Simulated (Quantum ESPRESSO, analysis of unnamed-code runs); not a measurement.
**YOF (P4/nmm):V_O, the line between charges +1/0 (Quantum ESPRESSO)**

How strongly does a change of charge (+1/0) at V_O couple to the lattice of YOF (P4/nmm)? Model: a cell of 48 host atoms with 1 O taken out.

Method: Quantum ESPRESSO plane-wave DFT, LDA, GBRV 1.5 LDA potentials; two charge states of a defect supercell and the line between their minima, in Quantum ESPRESSO 7.5.

Report form: the programs' logs are mostly left out.

**1. Set-up**

The cell holds 47 atoms: 16 Y, 15 O and 16 F. Cell: a = 7.542 Å, b = 7.542 Å, c = 10.711 Å, α = 90.0°, β = 90.0°, γ = 90.0°. It derives from YOF. Nearest the centre at fractional (0.500, 0.500, 0.750): Y44 at 2.20 Å, Y19 at 2.20 Å, Y32 at 2.20 Å, Y43 at 2.21 Å, O45 at 2.66 Å, O34 at 2.66 Å, O10 at 2.67 Å, F47 at 2.68 Å. The cell carries charge +1.

The host's cell was relaxed beforehand at this level; the supercell's shortest repeat is 7.5 Å, and it is sampled at the zone centre.

**2. Relaxation at charge +1**

Each charge is relaxed from slightly displaced atoms, without symmetry and at a held total moment; a net charge is offset by a uniform background.

Contents of pw.in:

```
&CONTROL
  calculation = 'relax'
  prefix = 'pwscf'
  outdir = './tmp'
  pseudo_dir = './pseudo'
  tprnfor = .true.
  disk_io = 'low'
  nstep = 90
  forc_conv_thr = 0.00047
  etot_conv_thr = 0.0001
/
&SYSTEM
  ibrav = 0
  A = 7.54225329
  nat = 47
  ntyp = 3
  ecutwfc = 45
  ecutrho = 360
  nbnd = 197
  occupations = 'smearing'
  smearing = 'fd'
  degauss = 0.00073499
  nspin = 2
  starting_magnetization(1) = 0.0455
  starting_magnetization(2) = 0.0833
  starting_magnetization(3) = 0.0714
  tot_magnetization = 1
  tot_charge = 1
  nosym = .true.
/
&ELECTRONS
  conv_thr = 5d-08
  electron_maxstep = 100
  mixing_beta = 0.3
/
&IONS
  ion_dynamics = 'bfgs'
/
ATOMIC_SPECIES
Y     88.9058 y_lda_v1.4.uspp.F.UPF
O     15.9990 o_lda_v1.2.uspp.F.UPF
F     18.9984 f_lda_v1.4.uspp.F.UPF
CELL_PARAMETERS alat
   1.0000000005    0.0000000000    0.0000000000
   0.0000000000    1.0000000005    0.0000000000
   0.0000000000    0.0000000000    1.4201780488
ATOMIC_POSITIONS alat
Y      0.2523419869    0.0001137649    0.5078109286
Y     -0.0048431684    0.2523480751    0.2011350766
O     -0.0017175476   -0.0018182249    0.3581386047
O      0.2506551982    0.2529636342    0.3563509782
F      0.2491506515    0.2487048157    0.0007358935
F      0.0040989993   -0.0006036173   -0.0004461828
Y      0.2504235842   -0.0023252360    1.2127274881
Y     -0.0000176190    0.2466365051    0.9171550463
[... 35 atom lines left out ...]
Y      0.4983488538    0.7476434947    0.9120883349
O      0.7489488295    0.7499742161    1.0629541338
F      0.7463013804    0.7496555601    0.7080533760
F      0.4979622840    0.5000194422    0.7100383403
K_POINTS gamma
```

The run is started by

```bash
> OMP_NUM_THREADS=1 mpirun -n 4 pw.x -in pw.in > pw.out
```

Run time: 8 min. Hardware: 4 MPI ranks of Arm Neoverse V2, shared host; peak memory 1.4 GiB; 32 min of CPU time.

Step by step:

| step | energy less that of the first step (eV) |
| --- | --- |
| 0 | 0.0000 |
| 1 | -0.7327 |
| 2 | -1.0399 |
| 3 | -1.0789 |
| 4 | -1.1051 |
| 5 | -1.1169 |
| 6 | -1.1243 |
| 7 | -1.1282 |
| 8 | -1.1301 |
| 9 | -1.1310 |
| 10 | -1.1314 |
| 11 | -1.1317 |
| 12 | -1.1318 |
| 13 | -1.1319 |

The atoms that moved most (Å):

| atom | dx | dy | dz | length |
| --- | --- | --- | --- | --- |
| O22 | 0.080 | -0.080 | 0.007 | 0.113 |
| F42 | 0.009 | -0.008 | -0.109 | 0.109 |
| Y44 | 0.010 | 0.089 | -0.062 | 0.109 |
| Y19 | -0.092 | 0.007 | 0.056 | 0.108 |
| Y32 | 0.001 | -0.074 | -0.078 | 0.107 |
| F47 | 0.014 | 0.001 | 0.102 | 0.103 |
| O10 | 0.062 | 0.082 | -0.014 | 0.103 |
| Y43 | 0.069 | -0.026 | 0.070 | 0.102 |

Levels next to the filling edge at the end (bands from 1, the run's own zero):

| spin | band | energy (eV) | filled by count |
| --- | --- | --- | --- |
| up | 185 | 8.479 | yes |
| up | 186 | 8.479 | yes |
| up | 187 | 8.656 | yes |
| up | 188 | 8.656 | yes |
| up | 189 | 11.498 | yes |
| up | 190 | 13.606 | no |
| up | 191 | 13.607 | no |
| up | 192 | 13.811 | no |
| up | 193 | 13.875 | no |
| up | 194 | 14.069 | no |
| down | 184 | 8.302 | yes |
| down | 185 | 8.480 | yes |
| down | 186 | 8.480 | yes |
| down | 187 | 8.657 | yes |
| down | 188 | 8.657 | yes |
| down | 189 | 12.211 | no |
| down | 190 | 13.656 | no |
| down | 191 | 13.656 | no |
| down | 192 | 13.917 | no |
| down | 193 | 13.922 | no |

First to last step the energy falls by 1.132 eV; the largest move, 0.11 Å, is that of O22.

**3. Relaxation at charge 0**

The state with one electron more starts from the ideal cell with other random displacements.

Contents of pw.in:

```
&CONTROL
  calculation = 'relax'
  prefix = 'pwscf'
  outdir = './tmp'
  pseudo_dir = './pseudo'
  tprnfor = .true.
  disk_io = 'low'
  nstep = 90
  forc_conv_thr = 0.00047
  etot_conv_thr = 0.0001
/
&SYSTEM
  ibrav = 0
  A = 7.54225329
  nat = 47
  ntyp = 3
  ecutwfc = 45
  ecutrho = 360
  nbnd = 197
  occupations = 'smearing'
  smearing = 'fd'
  degauss = 0.00073499
  nosym = .true.
/
&ELECTRONS
  conv_thr = 5d-08
  electron_maxstep = 100
  mixing_beta = 0.5
/
&IONS
  ion_dynamics = 'bfgs'
/
ATOMIC_SPECIES
Y     88.9058 y_lda_v1.4.uspp.F.UPF
O     15.9990 o_lda_v1.2.uspp.F.UPF
F     18.9984 f_lda_v1.4.uspp.F.UPF
CELL_PARAMETERS alat
   1.0000000005    0.0000000000    0.0000000000
   0.0000000000    1.0000000005    0.0000000000
   0.0000000000    0.0000000000    1.4201780488
ATOMIC_POSITIONS alat
Y      0.2492109386    0.0014100566    0.5085857677
Y     -0.0011170968    0.2461695739    0.2031665544
[... 16 atom lines left out ...]
Y      0.2503161505    0.4975653035    1.2206836259
[... 2 atom lines left out ...]
O      0.2521382805    0.7487762950    1.0675480982
[... 9 atom lines left out ...]
Y      0.5033869934    0.2520078187    0.9136578889
[... 1 atom line left out ...]
O      0.7461288409    0.2507217100    1.0623185175
[... 8 atom lines left out ...]
Y      0.7506234086    0.4997229619    1.2164390052
Y      0.5005468514    0.7464731815    0.9160493019
[... 2 atom lines left out ...]
F      0.4996402010    0.4952658720    0.7110792656
K_POINTS gamma
```

It took 4.2 min on 4 MPI ranks; peak memory 1.2 GiB; 17 min of CPU time.

Step by step:

| step | energy less that of the first step (eV) |
| --- | --- |
| 0 | 0.0000 |
| 1 | -0.1391 |
| 2 | -0.2092 |
| 3 | -0.2353 |
| 4 | -0.2419 |
| 5 | -0.2485 |
| 6 | -0.2521 |
| 7 | -0.2535 |
| 8 | -0.2547 |
| 9 | -0.2553 |
| 10 | -0.2557 |
| 11 | -0.2559 |
| 12 | -0.2561 |
| 13 | -0.2562 |
| 14 | -0.2563 |

The atoms that moved most (Å):

| atom | dx | dy | dz | length |
| --- | --- | --- | --- | --- |
| O10 | 0.058 | 0.039 | -0.013 | 0.071 |
| F36 | -0.005 | 0.027 | -0.044 | 0.052 |
| Y20 | 0.018 | -0.046 | 0.001 | 0.049 |
| Y44 | -0.004 | 0.035 | -0.033 | 0.049 |
| Y32 | -0.026 | -0.034 | -0.016 | 0.046 |
| O45 | 0.002 | -0.045 | -0.004 | 0.045 |
| F41 | 0.014 | 0.027 | 0.029 | 0.042 |
| F47 | 0.001 | 0.029 | 0.029 | 0.042 |

Levels next to the filling edge at the end (bands from 1, the run's own zero):

| spin | band | energy (eV) | filled by count |
| --- | --- | --- | --- |
| both | 185 | 8.361 | yes |
| both | 186 | 8.362 | yes |
| both | 187 | 8.529 | yes |
| both | 188 | 8.529 | yes |
| both | 189 | 11.871 | yes |
| both | 190 | 13.569 | no |
| both | 191 | 13.569 | no |
| both | 192 | 13.811 | no |
| both | 193 | 13.870 | no |
| both | 194 | 14.056 | no |

From the first step to the last the energy fell by 0.256 eV, and the largest move was 0.07 Å (O10).

**4. Single points along the line**

The straight line between the two minima reduces the change of structure to one coordinate; points past both ends test how harmonic the wells are.

R(λ) = R₀ + λ (R₁ − R₀), centre of mass held: λ = 0 is the minimum of charge 0, λ = 1 that of charge +1. One of the runs, charge +1 at λ = 0:

Contents of pw.in:

```
&CONTROL
  calculation = 'scf'
  prefix = 'pwscf'
  outdir = './tmp'
  pseudo_dir = './pseudo'
  tprnfor = .true.
  disk_io = 'low'
/
&SYSTEM
  ibrav = 0
  A = 7.54225329
  nat = 47
  ntyp = 3
  ecutwfc = 45
  ecutrho = 360
  nbnd = 197
  occupations = 'smearing'
  smearing = 'fd'
  degauss = 0.00073499
  nspin = 2
  starting_magnetization(1) = 0.0455
  starting_magnetization(2) = 0.0833
  starting_magnetization(3) = 0.0714
  tot_magnetization = 1
  tot_charge = 1
  nosym = .true.
/
&ELECTRONS
  conv_thr = 5d-08
  electron_maxstep = 100
  mixing_beta = 0.3
  startingpot = 'file'
  startingwfc = 'file'
/
ATOMIC_SPECIES
Y     88.9058 y_lda_v1.4.uspp.F.UPF
O     15.9990 o_lda_v1.2.uspp.F.UPF
F     18.9984 f_lda_v1.4.uspp.F.UPF
CELL_PARAMETERS alat
   1.0000000005    0.0000000000    0.0000000000
   0.0000000000    1.0000000005    0.0000000000
   0.0000000000    0.0000000000    1.4201780488
ATOMIC_POSITIONS alat
Y      0.2495720908   -0.0004635224    0.5067476013
Y     -0.0003953881    0.2495019771    0.2043657495
[... 16 atom lines left out ...]
Y      0.2481063353    0.4994071667    1.2198584036
[... 2 atom lines left out ...]
O      0.2534872102    0.7455817992    1.0656549252
[... 9 atom lines left out ...]
Y      0.4999103007    0.2475618018    0.9114984018
[... 10 atom lines left out ...]
Y      0.7516746544    0.4993335693    1.2197562816
Y      0.4999821477    0.7511268170    0.9116411399
O      0.7464454712    0.7456657445    1.0656320719
[... 1 atom line left out ...]
F      0.4997171289    0.4991594021    0.7149703143
K_POINTS gamma
```

Run time: 49 s. Hardware: 4 MPI ranks; peak memory 1.3 GiB; 3.3 min of CPU time.

Energies over each state's relaxed minimum (eV):

| λ | Q (amu½ Å) | charge +1 | charge 0 |
| --- | --- | --- | --- |
| -0.4 | -0.671 | 0.8932 | 0.0690 |
| 0 | 0.000 | 0.4520 | 0.0000 |
| 0.5 | 0.839 | 0.1114 | 0.1041 |
| 1 | 1.678 | 0.0000 | 0.3951 |
| 1.4 | 2.349 | 0.0703 | 0.7401 |

The 8 points took 4.9 min together.

**5. Configuration-coordinate diagram**

Each curve is fitted by a parabola E = ½ Ω² Q² through its minimum; S = relaxation energy / ħΩ.

ΔQ = 1.678 amu½ Å, ΔR = 0.233 Å, modal mass 52.0 amu.

| state | ħΩ (meV) | relaxation energy (eV) | S | largest miss (meV) |
| --- | --- | --- | --- | --- |
| charge +1 | 36.8 | 0.452 | 12.30 | 2.8 |
| charge 0 | 33.7 | 0.395 | 11.73 | 13.1 |

**6. What came out**

```yaml
delta_q: 1.68 amu½ Å
relaxation_energy_of_charge_plus_1: 0.45 eV
relaxation_energy_of_charge_0: 0.40 eV
huang_rhys_factor_of_charge_0: 11.7
```

**Reading.** The change of charge moves the atoms by ΔQ = 1.68 amu½ Å, and the cell's lattice takes up 0.45 eV (charge +1) and 0.40 eV (charge 0). From the minimum of charge 0 to that of charge +1 the largest moves are 0.06 to 0.08 Å, by 4 Y, 2 F and 3 O atoms, 2.2 to 2.6 Å from the defect's centre. These are differences at fixed charge from uncorrected cell energies; ions beyond the cell can't answer, so in an ionic host they are too small. No level is placed here, since that needs the host's edges and a correction. The runs told in this session's steps took 17 min of wall time together, on 4 MPI ranks. Limits: one start from small random displacements, which can miss a deeper distorted minimum; one cell of 47 atoms at the zone centre, images 7.5 Å apart; that one point can miss the host's band edges, so a level near an edge may be bound by the sampling alone; LDA makes the gap too small and tends to spread out bound carriers.

[Logs are printed without paths, hosts, clocks, repeated set-up lines and the standing remarks that a program may print on its own settings, such as how far it seeks lower states.]

[Hosts, paths, dates, database ids (printed as entryN), source tags and the programs' standing remarks are cut or masked in the printed files.]
